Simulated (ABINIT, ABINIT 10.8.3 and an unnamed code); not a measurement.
# Do two plane-wave codes agree on SrTiO3 (Tausonite)?

Wanted: a cross-check of GW on SrTiO3 (Tausonite) between programs and kinds of potentials.

Calculated with ABINIT 10.8.3 and the unnamed code; PBE and many-body steps on it, plane waves.

## Step 1: Starting point

Symmetry: Pm-3m, No. 221, cubic system. The conventional cell has a = 3.905 Å, b = 3.905 Å, c = 3.905 Å, α = 90.00°, β = 90.00°, γ = 90.00°. Sr has 12 O at 2.76 Å nearest. Ti has 6 O at 1.95 Å nearest. Nearest to O lie 2 Ti at 1.95 Å and 4 Sr at 2.76 Å. Farther neighbours and most contacts between anions are not listed.

The cell and positions come from the Crystallography Open Database and are kept as given unless a step says otherwise.

## Step 2: Empty states on the mesh, 4×4×4 mesh, 562 bands

This step: ABINIT 10.8.3; DFT, PBE, plane waves, norm-conserving pseudopotentials.

The sums over transitions need many empty states on a uniform mesh; this step solves for them.

Contents of run.abi:

```
acell 3*1.0 Angstrom
rprim 
  3.905280000000 0.000000000000 0.000000000000
  0.000000000000 3.905280000000 0.000000000000
  0.000000000000 0.000000000000 3.905280000000
ntypat 3
znucl 38 22 8
natom 5
typat 1 2 3 3 3
xred 
  0.500000000000 0.500000000000 0.500000000000
  0.000000000000 0.000000000000 0.000000000000
  0.500000000000 0.000000000000 0.000000000000
  0.000000000000 0.500000000000 0.000000000000
  0.000000000000 0.000000000000 0.500000000000
pp_dirpath "pseudos"
pseudos "Sr.upf, Ti.upf, O.upf"
ecut 38
ngkpt 4 4 4
nshiftk 1
shiftk 0 0 0
kptopt 1
chksymbreak 0
irdden 1
istwfk *1
nband 562
prtvol 0
optdriver 6
gwr_task "HDIAGO"
paral_kgb 0
occopt 1
indata_prefix "in"
outdata_prefix "out"
tmpdata_prefix "tmp"
```

The run is started by

```sh
> OMP_NUM_THREADS=1 mpirun -n 8 abinit run.abi > log
```

Numbers of over 12 decimals in the logs are rounded to 6 here.

Log:

```text
.Version 10.8.3 of ABINIT. v10.8.2 released Aug 2026.

 Symmetries : space group Pm -3 m (#221); Bravais cP (primitive cubic)
[... echo of the input left out ...]
== DATASET  1 ==================================================================
-   mpi_nproc: 8, omp_nthreads: 1 (-1 if OMP is not activated)

--- !DatasetInfo
iteration_state: {dtset: 1, }
dimensions: {natom: 5, nkpt: 10, mband: 562, nsppol: 1, nspinor: 1, nspden: 1, mpw: 4632, }
cutoff_energies: {ecut:  38.0, pawecutdg:  -1.0, }
[...]
Indirect band gap semiconductor
 Fundamental gap:     1.908 (eV)
   VBM:     6.925 (eV) at k: [ 5.0000E-01,  5.0000E-01,  5.0000E-01]
   CBM:     8.833 (eV) at k: [ 0.0000E+00,  0.0000E+00,  0.0000E+00]
 Direct gap:         2.263 (eV) at k: [ 0.0000E+00,  0.0000E+00,  0.0000E+00]

== END DATASET(S) ==============================================================
================================================================================

 -outvars: echo values of variables after computation  --------
           etotal      0.0000000000E+00
            nband         562
             nkpt          10
          spgroup         221
 [... the other variables as echoed above ...]

 Calculation completed.
```

8 MPI ranks of Arm Neoverse N1, shared host.

Numbers from this step:

```yaml
gap: 1.908 eV
k_of_the_valence_top: 0.5, 0.5, 0.5
k_of_the_conduction_bottom: 0, 0, 0
least_direct_gap: 2.263 eV
k_points_computed: 10
lowest_point_of_the_top_converged_band_above_the_valence_top: 233.8938 eV
```

On this mesh the gap is 1.908 eV.

The density comes from a self-consistent run that is not shown.

## Step 3: Screening, 4×4×4 mesh, 238 bands, screening to 212.2 eV

The RPA dielectric matrix is built and inverted for each q.

This step: RPA screening on PBE, plane waves, norm-conserving pseudopotentials.

Edit run.abi of step 2 so:

```diff
@@ -23,10 +23,11 @@
 chksymbreak 0
-irdden 1
 istwfk *1
-nband 562
-prtvol 0
-optdriver 6
-gwr_task "HDIAGO"
-paral_kgb 0
 occopt 1
+irdwfk 1
+optdriver 3
+nband 238
+ecuteps 7.8
+inclvkb 2
+awtr 1
+symchi 1
 indata_prefix "in"
```

Log:

```text
.Version 10.8.3 of ABINIT. v10.8.2 released Aug 2026.

 Symmetries : space group Pm -3 m (#221); Bravais cP (primitive cubic)
[... echo of the input left out ...]
== DATASET  1 ==================================================================
-   mpi_nproc: 8, omp_nthreads: 1 (-1 if OMP is not activated)

--- !DatasetInfo
iteration_state: {dtset: 1, }
dimensions: {natom: 5, nkpt: 10, mband: 238, nsppol: 1, nspinor: 1, nspden: 1, mpw: 4632, }
cutoff_energies: {ecut:  38.0, pawecutdg:  -1.0, }
electrons: {nelect:   4.00000000E+01, charge:   0.00000000E+00, occopt:   1.00000000E+00, tsmear:   1.00000000E-02, }

 SCREENING: Calculation of the susceptibility and dielectric matrices

 Based on a program developped by R.W. Godby, V. Olevano, G. Onida, and L. Reining.
 Incorporated in ABINIT by V. Olevano, G.-M. Rignanese, and M. Torrent.
.Using double precision arithmetic ; gwpc =  8

[... cell and pseudopotentials left out ...]
--------------------------------------------------------------------------------

 ==== K-mesh for the wavefunctions ====
 Number of points in the irreducible wedge :    10
[... list of points left out ...]
 Together with 48 symmetry operations and time-reversal symmetry
 yields    64 points in the full Brillouin Zone.

 ==== Q-mesh for the screening function ====
 Number of points in the irreducible wedge :    10
[... list of points left out ...]
 Together with 48 symmetry operations and time-reversal symmetry
 yields    64 points in the full Brillouin Zone.

 setmesh: FFT mesh size selected  =    30x   30x   30
          total number of points  =        27000

 vcoul_init : cutoff-mode = AUXILIARY_FUNCTION
 q-points for optical limit:   1
     1)      0.000010    0.000020    0.000030

- screening: taking advantage of time-reversal symmetry
- Maximum band index for partially occupied states nbvw = 20
- Remaining bands to be divided among processors   nbcw = 218
- Number of bands treated by each node ~27

 Number of electrons calculated from density =   40.0000; Expected =   40.0000
 average of density, n =  0.099519
 r_s =    1.3387
 omega_plasma =   30.4305 [eV]

 calculating chi0 at frequencies [eV] :
  1    0.000000E+00    0.000000E+00
  2    0.000000E+00    3.043050E+01

--------------------------------------------------------------------------------
  q-point number  1        q = ( 0.000000, 0.000000, 0.000000) [r.l.u.]
--------------------------------------------------------------------------------
[... chi0 elements left out ...]
 For q-point:  0.000010 0.000020 0.000030
  dielectric constant =   6.3893
  dielectric constant without local fields =   6.7766

  Average fulfillment of the sum rule on Im[epsilon] for q-point    1 :     78.78  [%]
[... wings left out ...]
  q-point number  2        q = ( 0.250000, 0.000000, 0.000000) [r.l.u.]
--------------------------------------------------------------------------------
[... chi0 elements left out ...]
  Average fulfillment of the sum rule on Im[epsilon] for q-point    2 :     85.50  [%]

 [... 8 further q-points ...]
```

Numbers from this step:

* ε∞ with local fields, on this mesh, along the program's q direction: 6.389
* the same without local fields: 6.777
* plasma frequency: 30.43 eV
* plane waves in the screening matrix: 437

Local fields lower ε∞ by 6 %. On a Γ-centred mesh this coarse the value itself is usually too large, while a short band sum pulls it down.

## Step 4: ABINIT, norm-conserving, Godby-Needs plasmon pole

The self-energy is evaluated for the states that the input lists, and the levels follow from it, in one-shot runs by the linearised quasiparticle equation.

This step: G0W0 on PBE, plane waves, norm-conserving pseudopotentials.

Edit run.abi of step 3 so:

```diff
@@ -26,8 +26,17 @@
 irdwfk 1
-optdriver 3
+optdriver 4
 nband 238
+gwcalctyp 0
+ecutsigx 38
+symsigma 1
+nkptgw 2
+kptgw 
+  0.5000000000 0.5000000000 0.5000000000
+  0.0000000000 0.0000000000 0.0000000000
+bdgw 
+  18 23
+  18 23
 ecuteps 7.8
-inclvkb 2
-awtr 1
-symchi 1
+irdscr 1
+ppmodel 1
 indata_prefix "in"
```

Log:

```text
.Version 10.8.3 of ABINIT. v10.8.2 released Aug 2026.

 Symmetries : space group Pm -3 m (#221); Bravais cP (primitive cubic)
[... echo of the input left out ...]
== DATASET  1 ==================================================================
-   mpi_nproc: 8, omp_nthreads: 1 (-1 if OMP is not activated)

--- !DatasetInfo
iteration_state: {dtset: 1, }
dimensions: {natom: 5, nkpt: 10, mband: 238, nsppol: 1, nspinor: 1, nspden: 1, mpw: 4632, }
cutoff_energies: {ecut:  38.0, pawecutdg:  -1.0, }
electrons: {nelect:   4.00000000E+01, charge:   0.00000000E+00, occopt:   1.00000000E+00, tsmear:   1.00000000E-02, }

 SIGMA: Calculation of the GW corrections

 Based on a program developped by R.W. Godby, V. Olevano, G. Onida, and L. Reining.
 Incorporated in ABINIT by V. Olevano, G.-M. Rignanese, and M. Torrent.
.Using double precision arithmetic ; gwpc =  8

[... cell and pseudopotentials left out ...]
--------------------------------------------------------------------------------

 ==== K-mesh for the wavefunctions ====
 Number of points in the irreducible wedge :    10
[... list of points left out ...]
 Together with 48 symmetry operations and time-reversal symmetry
 yields    64 points in the full Brillouin Zone.

 ==== Q-mesh for screening function ====
 Number of points in the irreducible wedge :    10
[... list of points left out ...]
 Together with 48 symmetry operations and time-reversal symmetry
 yields    64 points in the full Brillouin Zone.

 vcoul_init : cutoff-mode = AUXILIARY_FUNCTION
 q-points for optical limit:   1
     1)      0.000010    0.000020    0.000030
 setmesh: FFT mesh size selected  =    45x   45x   45
          total number of points  =        91125

 Number of electrons calculated from density =   40.0000; Expected =   40.0000
 average of density, n =  0.099519
 r_s =    1.3387
 omega_plasma =   30.4305 [eV]

 === KS Band Gaps ===
  >>>> For spin  1
   Minimum direct gap =   2.2628 [eV], located at k-point      :   0.0000  0.0000  0.0000
   Fundamental gap    =   1.9077 [eV], Top of valence bands at :   0.5000  0.5000  0.5000
                                       Bottom of conduction at :   0.0000  0.0000  0.0000
 SIGMA fundamental parameters:
 PLASMON POLE MODEL  1
 number of plane-waves for SigmaX                 4457
 number of plane-waves for SigmaC and W            437
 number of plane-waves for wavefunctions          4457
 number of bands                                   238
 number of independent spin polarizations            1
 number of spinorial components                      1
 number of k-points in IBZ                          10
 number of q-points in IBZ                          10
 number of symmetry operations                      48
 number of k-points in BZ                           64
 number of q-points in BZ                           64
 number of frequencies for dSigma/dE                 9
 frequency step for dSigma/dE [eV]                0.25
 number of omega for Sigma on real axis              0
 max omega for Sigma on real axis  [eV]           0.00
 zcut for avoiding poles [eV]                     0.10

 EPSILON^-1 parameters (SCR file):
 dimension of the eps^-1 matrix on file            437
 dimension of the eps^-1 matrix used               437
 number of plane-waves for wavefunctions          4457
 number of bands                                   238
 number of q-points in IBZ                          10
 number of frequencies                               2
 number of real frequencies                          1
 number of imag frequencies                          1

 matrix elements of self-energy operator (all in [eV])

 Perturbative Calculation

--- !SelfEnergy_ee
iteration_state: {dtset: 1, }
kpoint     : [   0.500,    0.500,    0.500, ]
spin       : 1
KS_gap     :    4.517
QP_gap     :    6.373
Delta_QP_KS:    1.856
data: !SigmaeeData |
     Band     E0 <VxcDFT>   SigX SigC(E0)      Z dSigC/dE  Sig(E)    E-E0       E
       18   6.925 -20.195 -25.189   4.661   0.766  -0.306 -20.450  -0.255   6.670
       19   6.925 -20.195 -25.189   4.661   0.766  -0.306 -20.450  -0.255   6.670
       20   6.925 -20.195 -25.189   4.661   0.766  -0.306 -20.450  -0.255   6.670
       21  11.442 -21.983 -12.959  -6.859   0.739  -0.353 -20.383   1.601  13.043
       22  11.442 -21.983 -12.959  -6.859   0.739  -0.353 -20.383   1.601  13.043
       23  11.442 -21.983 -12.959  -6.859   0.739  -0.353 -20.383   1.601  13.043

--- !SelfEnergy_ee
iteration_state: {dtset: 1, }
kpoint     : [   0.000,    0.000,    0.000, ]
spin       : 1
KS_gap     :    2.263
QP_gap     :    3.854
Delta_QP_KS:    1.591
data: !SigmaeeData |
     Band     E0 <VxcDFT>   SigX SigC(E0)      Z dSigC/dE  Sig(E)    E-E0       E
[...]
21   8.833 -18.883 -11.450  -5.747   0.780  -0.282 -17.568   1.315  10.148
       22   8.833 -18.883 -11.450  -5.747   0.780  -0.282 -17.568   1.315  10.148
       23   8.833 -18.883 -11.450  -5.747   0.780  -0.282 -17.568   1.315  10.148

== END DATASET(S) ==============================================================
================================================================================

 -outvars: echo values of variables after computation  --------
           etotal      0.0000000000E+00
            nband         238
             nkpt          10
          spgroup         221
 [... the other variables as echoed above ...]

 Calculation completed.
```

Hardware: 8 MPI ranks.

Numbers from this step:

* G0W0 gap on the points computed: 3.478 eV
* starting gap on the mesh: 1.908 eV
* k of the valence top: 0.5, 0.5, 0.5
* k of the conduction bottom: 0, 0, 0
* Z at the valence top: 0.766
* Z at the conduction bottom: 0.78
* least direct G0W0 gap on the computed points: 3.854 eV

The gap on the mesh goes from 1.91 eV to 3.48 eV, a correction of +1.57 eV.

## Step 5: unnamed code, norm-conserving, Godby-Needs plasmon pole

This step: unnamed code; G0W0 on PBE, plane waves, norm-conserving pseudopotentials.

G0W0 replaces the xc potential by the self-energy, built once from these orbitals. Only a window of levels is corrected, while the sums run over the empty bands that the input names.

Contents of input.yaml:

```yaml
crystal:
  lattice:
    - [3.90528, 0.0, 0.0]
    - [0.0, 3.90528, 0.0]
    - [0.0, 0.0, 3.90528]
  atoms:
    - { symbol: Sr, position: [0.5, 0.5, 0.5] }
    - { symbol: Ti, position: [0.0, 0.0, 0.0] }
    - { symbol: O, position: [0.5, 0.0, 0.0] }
    - { symbol: O, position: [0.0, 0.5, 0.0] }
    - { symbol: O, position: [0.0, 0.0, 0.5] }
kpoints:
  mp_grid: { grid: [4, 4, 4] }
hamiltonian:
  xc: pbe
  pseudopotentials: { kind: nc, accuracy: standard }
scf:
  occupations: { method: fixed }
gw:
  n_empty_bands: 218
  ecut_chi: 212.25
  qp_bands: [v2, c2]
  qp_kpoints: [[0.5, 0.5, 0.5], [0.0, 0.0, 0.0]]
  screening: { model: godby_needs }
  pair_densities: pseudo
  plasmon_pole_fit_frequency: 30.4305
basis:
  ecutwfc: 1034.03
```

The run is started by

```sh
> dft run input.yaml --threads 8 --pin off --max-ram 14745MiB --backend cpu --events-out ev --progress --plain --runs-dir out
```

Log:

```text
Warning: basis.ecutwfc = 1034.03 eV is below the records' recommended 1142.878222 eV, and the density's cutoff is lower with it unless basis.ecutrho_ratio is high enough to keep the records' density cutoff: compare with a run at a higher cutoff
Engine: dft, aarch64-unknown-linux-gnu
Pseudopotentials: kind: nc
Pseudopotential: Sr, nc, valence charge 10, recommended cutoff 925.187132 eV (normal), Sr.nc.paw (PseudoDojo's, or run here from an input of PseudoDojo's; its table is named by hamiltonian.pseudopotentials.accuracy)
Pseudopotential: Ti, nc, valence charge 12, recommended cutoff 1142.878222 eV (normal), Ti.nc.paw (PseudoDojo's, or run here from an input of PseudoDojo's; its table is named by hamiltonian.pseudopotentials.accuracy)
Pseudopotential: O, nc, valence charge 6, recommended cutoff 1142.878222 eV (normal), O.nc.paw (PseudoDojo's, or run here from an input of PseudoDojo's; its table is named by hamiltonian.pseudopotentials.accuracy)
Functional definition: PBE
  parameter kappa = 0.804
  parameter beta = 0.066725
  exchange = pbe_x(kappa = kappa, mu = beta*pi^2/3)
  correlation = pbe_c(beta = beta)
Crystal: 5 atoms, lattice volume = 59.560 Å³
Basis set: ecut = 1034.03 eV, 4457 PW (Γ)
Bands: 25, of which v1, the nominal top of the filled ones, is band 20 counted from 1 (19 counted from 0)
Symmetry: 48 space group operations
Space group: Pm-3m (ITA 221), of the structure as read, at distance tolerance 3.9e-5 Å
k-points: 10 of 64
Non-local potential: Sr, projectors of the file, l = 0: 2, l = 1: 2, l = 2: 2
Non-local potential: Ti, projectors of the file, l = 0: 2, l = 1: 2, l = 2: 2
Non-local potential: O, projectors of the file, l = 0: 2, l = 1: 2, l = 2: 1
Initial density: superposition of atomic densities (chi_scale 0.1, normalization cell, long waves kept (reshape's long-wave potential 0.00 eV rms))
Initial wavefunctions: pseudopotential atomic-orbital guess
Functional: x = pbe(κ = 0.804, μ = 0.219515), c = pbe(β = 0.066725)
SCF iter   1: F=—  HF=-3906.312275 eV  |F-HF|=—  |Δ(HF+E_count)|=         —  Δρ=5.13e-2  dr2=1.46e0  ethr=3.10e-3  ⟨swp⟩=4.1  Hψ=990  notcnv=0  defer=19
preconditioner: auto → Resta (q_TF=auto, 2.553 Å⁻¹)  ε∞=5.2  [insulator: Δε(μ)=2.317 eV  Ē_g=12.915 eV  n_scr=18 (ndim 8)  ℏωp=26.4 eV  f_vac=0.000  ε∞_Penn≈5.2]
SCF iter   2: F=—  HF=-3905.998366 eV  |F-HF|=—  |Δ(HF+E_count)|=   3.14e-1  Δρ=3.02e-2  dr2=4.09e-1  ethr=3.10e-3  ⟨swp⟩=2.4  Hψ=365  notcnv=0  defer=25
SCF iter   3: F=—  HF=-3905.960479 eV  |F-HF|=—  |Δ(HF+E_count)|=   3.79e-2  Δρ=2.00e-2  dr2=2.32e-1  ethr=1.02e-3  ⟨swp⟩=2.2  Hψ=461  notcnv=0  defer=25
SCF iter   4: F=—  HF=-3905.923832 eV  |F-HF|=—  |Δ(HF+E_count)|=   3.66e-2  Δρ=4.13e-3  dr2=5.93e-3  ethr=5.80e-4  ⟨swp⟩=3.0  Hψ=457  notcnv=0  defer=25
SCF iter   5: F=—  HF=-3905.928116 eV  |F-HF|=—  |Δ(HF+E_count)|=   4.28e-3  Δρ=7.15e-4  dr2=2.38e-4  ethr=1.48e-5  ⟨swp⟩=2.4  Hψ=466  notcnv=0  defer=25
SCF iter   6: F=—  HF=-3905.928471 eV  |F-HF|=—  |Δ(HF+E_count)|=   3.55e-4  Δρ=1.40e-4  dr2=9.36e-6  ethr=5.95e-7  ⟨swp⟩=2.0  Hψ=414  notcnv=0  defer=21
SCF iter   7: F=—  HF=-3905.928485 eV  |F-HF|=—  |Δ(HF+E_count)|=   1.43e-5  Δρ=2.62e-5  dr2=4.03e-7  ethr=2.34e-8  ⟨swp⟩=2.0  Hψ=379  notcnv=0  defer=14
SCF iter   8: F=-3905.928486 eV  HF=-3905.928486 eV  |F-HF|=6.60e-10  |Δ(HF+E_count)|=   4.54e-7  Δρ=6.31e-6  dr2=1.23e-8  ethr=2.50e-10  ⟨swp⟩=9.8  Hψ=1143  notcnv=0
SCF 1 converged in 8 iterations: F = -3905.928486 eV  dr2 = 1.23e-8
NSCF: frozen V_eff on 10 k-points
G₀W₀ screening: q 1/10
[... further progress lines ...]
SCF converged after 8 iterations
Free energy (F): -3905.928486 eV
Harris-Foulkes:  -3905.928486 eV  (|F-HF|=6.60e-10)
Internal energy: -3905.928486 eV  (E = F + TS)
E sigma→0 (E₀):  -3905.928486 eV
Fermi energy:    10.051294 eV
--- Per-component energies (eV) ---
  E_band       = -202.443520
  E_kinetic    = 1781.084772
  E_local      = -2760.483609  (includes V_loc(G=0)·N_el)
  E_nonlocal   = -47.055457
  E_hartree    = 821.773892
  E_xc         = -810.153143
  E_vxc        = -819.540766  (∫ρ·V_xc dr)
  E_ewald      = -2891.094941
  E_smearing   = -0.000000  (= −TS)
  E_closure    = -0.000000  (closes the sum)
  Σ components = -3905.928486   (vs F -3905.928486, Δ=0.00e0)
--- Band table (eV; the first three rows and the last of 10) ---
  k-point 0: bands = [... 16 lower, 8.8851, 9.6959, 9.6959, 9.6959, 11.9414, 11.9414, 11.9414, 14.4194, ... 1 higher]
  k-point 1: bands = [... 16 lower, 8.3925, 8.4531, 9.4555, 9.4555, 12.0224, 12.9979, 12.9979, 14.4285, ... 1 higher]
  k-point 2: bands = [... 16 lower, 7.7103, 8.0868, 9.3217, 9.3217, 12.1075, 13.8636, 13.8636, 14.4342, ... 1 higher]
  k-point 9: bands = [... 16 lower, 6.3355, 10.0513, 10.0513, 10.0513, 14.5502, 14.5502, 14.5502, 17.0466, ... 1 higher]
--- G₀W₀: ω_p = 30.4305 eV, 64 q-points, 218 empty bands' worth ---
  eigenvalues of the whole cell's RPA ε∞ on this k-mesh (on a slab, of 1 + 4πα/V) = 6.4339, 6.4339, 6.4339; static W/v taken at q = 0 is 0.155428
  GN-PPA: 4313202/11278695 pairs with Re ω̃² < 0 across q-mesh
  bands read: the sum over 238 bands ends inside a degenerate multiplet in 5 slots, whose members it reads at an even weight; the widest, k=0: bands 238 to 240 (counted from 1) at 1/3 each
    ik  band        ε_KS         Σx   Σc(E_QP)       V_xc       Z   E_QP_lin       E_QP  E_QP is
     0    19      9.6959   -25.4215     4.5769   -20.5387  0.7682     9.3894     9.3899  root
     0    20      9.6959   -25.4215     4.5769   -20.5387  0.7682     9.3894     9.3899  root
     0    21     11.9414   -11.4710    -6.1425   -18.8957  0.7799    13.2347    13.2235  root
     0    22     11.9414   -11.4710    -6.1425   -18.8957  0.7799    13.2347    13.2235  root
     9    19     10.0513   -25.2465     4.7672   -20.1916  0.7605     9.7631     9.7636  root
     9    20     10.0513   -25.2465     4.7672   -20.1916  0.7605     9.7631     9.7636  root
     9    21     14.5502   -12.9748    -7.4328   -21.9883  0.7111    16.0738    16.1310  root
     9    22     14.5502   -12.9748    -7.4328   -21.9883  0.7111    16.0738    16.1310  root
```

The job ended after 32 s (8 threads; peak memory 1.6 GiB).

This step gave:

| Item | Value |
| --- | --- |
| G0W0 gap on the points computed | 3.460 eV |
| starting gap on the mesh | 1.890 eV |
| Z at the valence top | 0.7605 |
| Z at the conduction bottom | 0.7799 |
| k of the valence top | -0.5, -0.5, -0.5 |
| k of the conduction bottom | 0, 0, 0 |
| gap by the linearised equation | 3.472 eV |

Against G0W0 in ABINIT (4×4×4 mesh, 238 bands, screening to 212.2 eV, Godby-Needs plasmon pole), the gap moves by −0.018 eV.

(Continued in part 2 of 2.)

[Paths, hosts, dates, memory and timing lines, banners, echoed tables and standing remarks are left out of the program output.]

[Logs are printed without paths, hosts, clocks, repeated set-up lines and the standing remarks that a program may print on its own settings, such as how far it seeks lower states.]

[Runs of the session that timed out or met a known fault of the program may be left out.]

[Hosts, paths, dates, database ids (printed as entryN), source tags and the programs' standing remarks are cut or masked in the printed files.]

[G0W0 gaps are taken among the corrected bands and points alone; a level outside them can change the order at an edge.]

[Where the unnamed code stands beside ABINIT at settings called matched, ABINIT's density can come from a denser mesh and the files from another edition; pairs whose starting gaps differed by over 0.03 eV were left out, so agreement reads better than it is.]
